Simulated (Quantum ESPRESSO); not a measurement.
**MnAu4: parallel and opposed starts**

Aim: find out which collinear order of MnAu4 costs least.

Method: PBE; plane waves with GBRV 1.5 PBE potentials, no spin-orbit coupling, in Quantum ESPRESSO 7.5.

Most raw output is cut from this account.

## Step 1: Starting point

The structure is tetragonal, space group I4/m (No. 87). Conventional cell: a = 6.531 Å, b = 6.531 Å, c = 4.002 Å, α = 90.00°, β = 90.00°, γ = 90.00°. Nearest to Mn lie 12 Au at 2.86 to 2.93 Å. Nearest to Au lie 9 Au at 2.85 to 2.98 Å and 3 Mn at 2.86 to 2.93 Å. Farther neighbours are not listed.

The cell comes from Materials Project 2023-11-01, a database of computed structures, and need not be the stable phase.

## Step 2: Start 1: ferro +

The signs are those of the starting moments on the seeded atoms, the atoms that are given a moment.

Input file pw.in:

```
&CONTROL
  calculation = 'scf'
  prefix = 'pwscf'
  outdir = './tmp'
  pseudo_dir = './pseudo'
  disk_io = 'nowf'
/
&SYSTEM
  ibrav = 0
  celldm(1) = 8
  nat = 5
  ntyp = 2
  ecutwfc = 40
  ecutrho = 280
  nbnd = 41
  occupations = 'smearing'
  smearing = 'fd'
  degauss = 0.00367493
  nspin = 2
  starting_magnetization(1) = 0.2333
  starting_magnetization(2) = 0
/
&ELECTRONS
  conv_thr = 1d-08
  electron_maxstep = 150
  mixing_beta = 0.3
/
ATOMIC_SPECIES
Mn     54.9380 mn_pbe_v1.5.uspp.F.UPF
Au    196.9666 au_pbe_v1.uspp.F.UPF
CELL_PARAMETERS alat
  -0.7713098232084    0.7713098232084    0.4726816080395
   0.7713098232084   -0.7713098232084    0.4726816080395
   0.7713098232084    0.7713098232084   -0.4726816080395
ATOMIC_POSITIONS crystal
Mn      0.0000000000    0.0000000000    0.0000000000
Au      0.6015449600    0.7953882600    0.3969332300
Au      0.7953882600    0.3984550400    0.1938433000
Au      0.2046117400    0.6015449600    0.8061567000
Au      0.3984550400    0.2046117400    0.6030667700
K_POINTS automatic
10 10 10 0 0 0
```

Launch:

```bash
OMP_NUM_THREADS=1 mpirun -n 4 pw.x -nk 4 -in pw.in > pw.out
```

Run time: 4 min. Hardware: 4 MPI ranks of Arm Neoverse V1, shared host; peak memory 1.1 GiB.

Spin moment in the atom's sphere by atom:

| atom | spin moment in the atom's sphere (μB) |
| --- | --- |
| Mn1 | 4.03 |
| Au2 | 0.03 |
| Au3 | 0.03 |
| Au4 | 0.03 |
| Au5 | 0.03 |

Numbers from this step:

| Quantity | Value |
| --- | --- |
| smearing term TS | 0.01283 eV |
| magnetization | 4.158 μB |
| absolute magnetization | 4.522 μB |
| final state | ferromagnetic |

Spin density in the ab plane of the conventional cell at fractional z = 0.000, with atoms of Mn and Au within 0.2 Å of it.

Ten even steps from '0' (0.0 e/Å³) to '9' (5.7 e/Å³), each cell a mean:
```
830000000000000016
100000000000000001
000000000000000000
000000000000000000
000000000000000000
000000000000000000
000000000000000000
000000000000000000
000000000000000000
000000000000000000
000000000000000000
000000000000000000
000000000000000000
000000000000000000
000000000000000000
000000000000000000
410000000000000003
940000000000000018
```
Columns run along a (6.5 Å), rows up along b (6.5 Å), edges of the conventional cell, whose origin can differ from the input's. Atoms in or near the plane, at fractional coordinates: Mn at (0.00, 0.00), Au at (0.80, 0.40), Au at (0.40, 0.20), Au at (0.60, 0.80), Au at (0.20, 0.60).

Valence density in the ab plane of the conventional cell at fractional z = 0.000, with atoms of Mn and Au within 0.2 Å of it. It is the smooth field of the valence electrons, not physical close to the nuclei.

Ten steps, logarithmic in the rise over the least value, from '_' (0 e/Å³) to '@' (16 e/Å³), each cell a mean:
```
@@%%--__________..::::::::..__::**@@
**==..__________::==++++==::....--**
::....________..--++****++--..__..::
__..........__..--**####**==..______
__..--====--....--++****++--..______
..--++****++--..::--++++==::..______
..==**##**++--......::::::....______
..==**##**++--..____......::::::..__
..--++**++==::..______..--==++==--..
....::----::..________::==******==::
..__..............__..::++**##**++::
________..::------::..::==******++::
________::==++**++--::..--++++++--..
______..::++**##**==::....::--::..__
..____..--++**##**++::______........
==::....::==++**++==..__________::--
%%**::....::====--::..________..==%%
@@%%==..__............________::**@@
```
Columns run along a (6.5 Å), rows up along b (6.5 Å), edges of the conventional cell, whose origin can differ from the input's. Atoms in or near the plane, at fractional coordinates: Mn at (0.00, 0.00), Au at (0.80, 0.40), Au at (0.40, 0.20), Au at (0.60, 0.80), Au at (0.20, 0.60).

## Step 3: Run 2 (antiferro q=(0,0,1/2) +−)

This order needs a doubled cell of 10 atoms. The wavevector q is in fractions of the reciprocal vectors of the crystal's primitive cell, as the cells of these inputs are built from it; moments change sign between cells as cos(2π q·R).

Input file pw.in:

```
&CONTROL
  calculation = 'scf'
  prefix = 'pwscf'
  outdir = './tmp'
  pseudo_dir = './pseudo'
  disk_io = 'nowf'
/
&SYSTEM
  ibrav = 0
  celldm(1) = 8
  nat = 10
  ntyp = 3
  ecutwfc = 40
  ecutrho = 280
  nbnd = 74
  occupations = 'smearing'
  smearing = 'fd'
  degauss = 0.00367493
  nspin = 2
  starting_magnetization(1) = 0.2333
  starting_magnetization(2) = -0.2333
  starting_magnetization(3) = 0
/
&ELECTRONS
  conv_thr = 2d-08
  electron_maxstep = 150
  mixing_beta = 0.3
/
ATOMIC_SPECIES
Mn1    54.9380 mn_pbe_v1.5.uspp.F.UPF
Mn2    54.9380 mn_pbe_v1.5.uspp.F.UPF
Au    196.9666 au_pbe_v1.uspp.F.UPF
CELL_PARAMETERS alat
  -0.7713098232084    0.7713098232084    0.4726816080395
   0.7713098232084   -0.7713098232084    0.4726816080395
   1.5426196464168    1.5426196464168   -0.9453632160790
ATOMIC_POSITIONS crystal
Mn1     0.0000000000    0.0000000000    0.0000000000
Mn2     0.0000000000    0.0000000000    0.5000000000
Au      0.6015449600    0.7953882600    0.1984666150
Au      0.6015449600    0.7953882600    0.6984666150
Au      0.7953882600    0.3984550400    0.0969216500
Au      0.7953882600    0.3984550400    0.5969216500
Au      0.2046117400    0.6015449600    0.4030783500
Au      0.2046117400    0.6015449600    0.9030783500
Au      0.3984550400    0.2046117400    0.3015333850
Au      0.3984550400    0.2046117400    0.8015333850
K_POINTS automatic
10 10 5 0 0 0
```

Elapsed: 18 min, on 4 MPI ranks; peak memory 2.6 GiB; 72 min of CPU time.

Spin moment in the atom's sphere by atom:

| atom | spin moment in the atom's sphere (μB) |
| --- | --- |
| Mn1 | 4.07 |
| Mn2 | -4.07 |
| Au3 | 0.02 |
| Au4 | -0.02 |
| Au5 | 0.04 |
| Au6 | -0.04 |
| Au7 | -0.04 |
| Au8 | 0.04 |
| Au9 | -0.02 |
| Au10 | 0.02 |

This step gave:

| Property | Result |
| --- | --- |
| smearing term TS | 0.02953 eV |
| magnetization | 0 μB |
| absolute magnetization | 9.046 μB |
| final state | antiferromagnetic |

Spin density in the ac plane at fractional y = 0.000, with atoms of Mn within 0.2 Å of it.

Ten even steps from '_' (-5.7 e/Å³) to '@' (5.7 e/Å³), each cell a mean:
```
%%**++++++========++++++++%%
++++++++==========++++++++++
++++++============++++++++++
++++====================++++
======++++==================
==++++++++++++==============
++++++++++++++++++========++
++++++++++++++++++++++++++++
========++++++++++++++++====
==========++++++++++++======
--========++++++++++========
__::======++++++++++======..
..--======++++++++========..
========++++++++++==========
======++++++++++++==========
====++++++++++++++++++++====
++++++====++++++++++++++++++
++============++++++++++++++
==================++++++++==
============================
++++++++================++++
++++++++++============++++++
**++++++++==========++++++++
@@##++++++==========++++++%%
```
Columns run along a (5.0 Å), rows up along c (10.1 Å). Atoms in or near the plane, at fractional coordinates: Mn at (0.00, 0.00), Mn at (0.00, 0.50).

Valence density in the ac plane at fractional y = 0.000, with atoms of Mn within 0.2 Å of it. It is the smooth field of the valence electrons, not physical close to the nuclei.

Ten steps, logarithmic in the rise over the least value, from '_' (0 e/Å³) to '@' (15 e/Å³), each cell a mean:
```
@@##--____........____::**@@
++--..____......______..--++
..............__________....
__..::----::..______......__
..::==++==--::__..::----::..
..--==++++--::..::--====--::
..::--==--::....::==++++--::
....::::..____..::--====::..
________________..::::::..__
--::..__________......__..::
%%**--______......____..--##
@@@@==..__........____::**@@
@@##--____........____::**@@
++--..____......______..--++
..............__________....
__..::----::..______......__
..::==++==--::__..::----::..
..--==++++--::..::--====--::
..::--==--::....::==++++--::
....::::..____..::--====::..
________________..::::::..__
--::..__________......__..::
%%**--______......____..--##
@@@@==..__........____::**@@
```
Columns run along a (5.0 Å), rows up along c (10.1 Å). Atoms in or near the plane, at fractional coordinates: Mn at (0.00, 0.00), Mn at (0.00, 0.50).

## Step 4: Run 3, typed as antiferro q=(1/2,1/2,1/2) +−

The cell is doubled to 10 atoms to hold this order.

Input file pw.in:

```
&CONTROL
  calculation = 'scf'
  prefix = 'pwscf'
  outdir = './tmp'
  pseudo_dir = './pseudo'
  disk_io = 'nowf'
/
&SYSTEM
  ibrav = 0
  celldm(1) = 8
  nat = 10
  ntyp = 3
  ecutwfc = 40
  ecutrho = 280
  nbnd = 74
  occupations = 'smearing'
  smearing = 'fd'
  degauss = 0.00367493
  nspin = 2
  starting_magnetization(1) = 0.2333
  starting_magnetization(2) = -0.2333
  starting_magnetization(3) = 0
/
&ELECTRONS
  conv_thr = 2d-08
  electron_maxstep = 150
  mixing_beta = 0.3
/
ATOMIC_SPECIES
Mn1    54.9380 mn_pbe_v1.5.uspp.F.UPF
Mn2    54.9380 mn_pbe_v1.5.uspp.F.UPF
Au    196.9666 au_pbe_v1.uspp.F.UPF
CELL_PARAMETERS alat
  -1.5426196464168    1.5426196464168    0.9453632160790
   0.0000000000000    0.0000000000000    0.9453632160790
   0.0000000000000    1.5426196464168    0.0000000000000
ATOMIC_POSITIONS crystal
Mn1     0.0000000000    0.0000000000    0.0000000000
Mn2     0.5000000000    0.0000000000    0.0000000000
Au      0.7046117350    0.7953882600    0.3969332300
Au      0.2046117350    0.7953882600    0.3969332300
Au      0.1015449600    0.3984550400    0.1938433000
Au      0.6015449600    0.3984550400    0.1938433000
Au      0.3984550400    0.6015449600    0.8061567000
Au      0.8984550400    0.6015449600    0.8061567000
Au      0.7953882650    0.2046117400    0.6030667700
Au      0.2953882650    0.2046117400    0.6030667700
K_POINTS automatic
5 10 10 0 0 0
```

It took 11 min on 4 MPI ranks; peak memory 1.7 GiB; 43 min of CPU time.

Spin moment in the atom's sphere by atom:

| atom | spin moment in the atom's sphere (μB) |
| --- | --- |
| Mn1 | 4.09 |
| Mn2 | -4.09 |
| Au3 | 0.02 |
| Au4 | -0.02 |
| Au5 | 0.02 |
| Au6 | -0.02 |
| Au7 | -0.02 |
| Au8 | 0.02 |
| Au9 | -0.02 |
| Au10 | 0.02 |

Numbers from this step:

```
smearing term TS       : 0.02800 eV
magnetization          : 0 μB
absolute magnetization : 9.022 μB
final state            : antiferromagnetic
```

## Step 5: Run 4 (antiferro q=(0,1/2,0) +−)

This order needs a doubled cell of 10 atoms.

Input file pw.in:

```
&CONTROL
  calculation = 'scf'
  prefix = 'pwscf'
  outdir = './tmp'
  pseudo_dir = './pseudo'
  disk_io = 'nowf'
/
&SYSTEM
  ibrav = 0
  celldm(1) = 8
  nat = 10
  ntyp = 3
  ecutwfc = 40
  ecutrho = 280
  nbnd = 74
  occupations = 'smearing'
  smearing = 'fd'
  degauss = 0.00367493
  nspin = 2
  starting_magnetization(1) = 0.2333
  starting_magnetization(2) = -0.2333
  starting_magnetization(3) = 0
/
&ELECTRONS
  conv_thr = 2d-08
  electron_maxstep = 150
  mixing_beta = 0.3
/
ATOMIC_SPECIES
Mn1    54.9380 mn_pbe_v1.5.uspp.F.UPF
Mn2    54.9380 mn_pbe_v1.5.uspp.F.UPF
Au    196.9666 au_pbe_v1.uspp.F.UPF
CELL_PARAMETERS alat
  -0.7713098232084    0.7713098232084    0.4726816080395
   1.5426196464168   -1.5426196464168    0.9453632160790
   0.7713098232084    0.7713098232084   -0.4726816080395
ATOMIC_POSITIONS crystal
Mn1     0.0000000000    0.0000000000    0.0000000000
Mn2     0.0000000000    0.5000000000    0.0000000000
Au      0.6015449600    0.3976941300    0.3969332300
Au      0.6015449600    0.8976941300    0.3969332300
Au      0.7953882600    0.1992275200    0.1938433000
Au      0.7953882600    0.6992275200    0.1938433000
Au      0.2046117400    0.3007724800    0.8061567000
Au      0.2046117400    0.8007724800    0.8061567000
Au      0.3984550400    0.1023058700    0.6030667700
Au      0.3984550400    0.6023058700    0.6030667700
K_POINTS automatic
10 5 10 0 0 0
```

The job ended after 32 min (4 MPI ranks; peak memory 3.8 GiB).

Numbers from this step:

- smearing term TS: 0.02995 eV
- magnetization: 0 μB
- absolute magnetization: 8.954 μB
- final state: antiferromagnetic
- largest moment: 4.080 μB

## Step 6: Run 5 (no spin polarisation)

Input file pw.in:

```
&CONTROL
  calculation = 'scf'
  prefix = 'pwscf'
  outdir = './tmp'
  pseudo_dir = './pseudo'
  disk_io = 'nowf'
/
&SYSTEM
  ibrav = 0
  celldm(1) = 8
  nat = 5
  ntyp = 2
  ecutwfc = 40
  ecutrho = 280
  nbnd = 39
  occupations = 'smearing'
  smearing = 'fd'
  degauss = 0.00367493
/
&ELECTRONS
  conv_thr = 1d-08
  electron_maxstep = 150
  mixing_beta = 0.3
/
ATOMIC_SPECIES
Mn     54.9380 mn_pbe_v1.5.uspp.F.UPF
Au    196.9666 au_pbe_v1.uspp.F.UPF
CELL_PARAMETERS alat
  -0.7713098232084    0.7713098232084    0.4726816080395
   0.7713098232084   -0.7713098232084    0.4726816080395
   0.7713098232084    0.7713098232084   -0.4726816080395
ATOMIC_POSITIONS crystal
Mn      0.0000000000    0.0000000000    0.0000000000
Au      0.6015449600    0.7953882600    0.3969332300
Au      0.7953882600    0.3984550400    0.1938433000
Au      0.2046117400    0.6015449600    0.8061567000
Au      0.3984550400    0.2046117400    0.6030667700
K_POINTS automatic
10 10 10 0 0 0
```

The job ended after 1.9 min (4 MPI ranks; peak memory 0.86 GiB; 7.5 min of CPU time).

Read from the output:

```yaml
smearing_term_ts: 0.1036 eV
final_state: non-magnetic (no spin polarisation)
```

## Step 7: Energies of the orders

An order is kept where moments of 0.15 μB or more survive with the typed signs; meshes match where a doubled cell samples the same k points as the first cell.

Orders:

| start | final state | typed order kept | energy over the lowest (meV a seeded atom) | largest site moment (μB) | net moment (μB a cell of the first run) | mesh matched | CPU time (s) |
| --- | --- | --- | --- | --- | --- | --- | --- |
| ferro + | ferromagnetic | yes | 0 | 4.035 | 4.158 | yes | 953 |
| antiferro q=(0,0,1/2) +- | antiferromagnetic | yes | 77.53 | 4.074 | 0 | yes | 4313 |
| antiferro q=(1/2,1/2,1/2) +- | antiferromagnetic | yes | 91.38 | 4.092 | 0 | yes | 2597 |
| antiferro q=(0,1/2,0) +- | antiferromagnetic | yes | 80.11 | 4.08 | 0 | yes | 7658 |
| no spin polarisation | non-magnetic | - | 2199 | 0 | 0 | yes | 448.7 |

## Step 8: Summary of results

```yaml
lowest_state_found: ferromagnetic (from ferro +)
largest_site_moment: 4.03 μB
next_state_with_moments: antiferromagnetic, 77.5 meV a seeded atom higher
state_without_moments: 2199 meV a seeded atom higher
```

What this shows: Forming the moments gains more than four times the spread of the orders, as local moments do. This is the lowest of 5 collinear or spinless starts, no proof of the ground state.

[Logs and program files are shortened in this print: banners, set-up blocks, solver, clock and traceback lines can be left out without a mark of their own.]

[Logs are printed without paths, hosts, clocks, repeated set-up lines and the standing remarks that a program may print on its own settings, such as how far it seeks lower states.]

[Hosts, paths, dates, database ids (printed as entryN), source tags and the programs' standing remarks are cut or masked in the printed files.]

[Where a cell is said to come from a database of computed structures, the database is the Materials Project.]
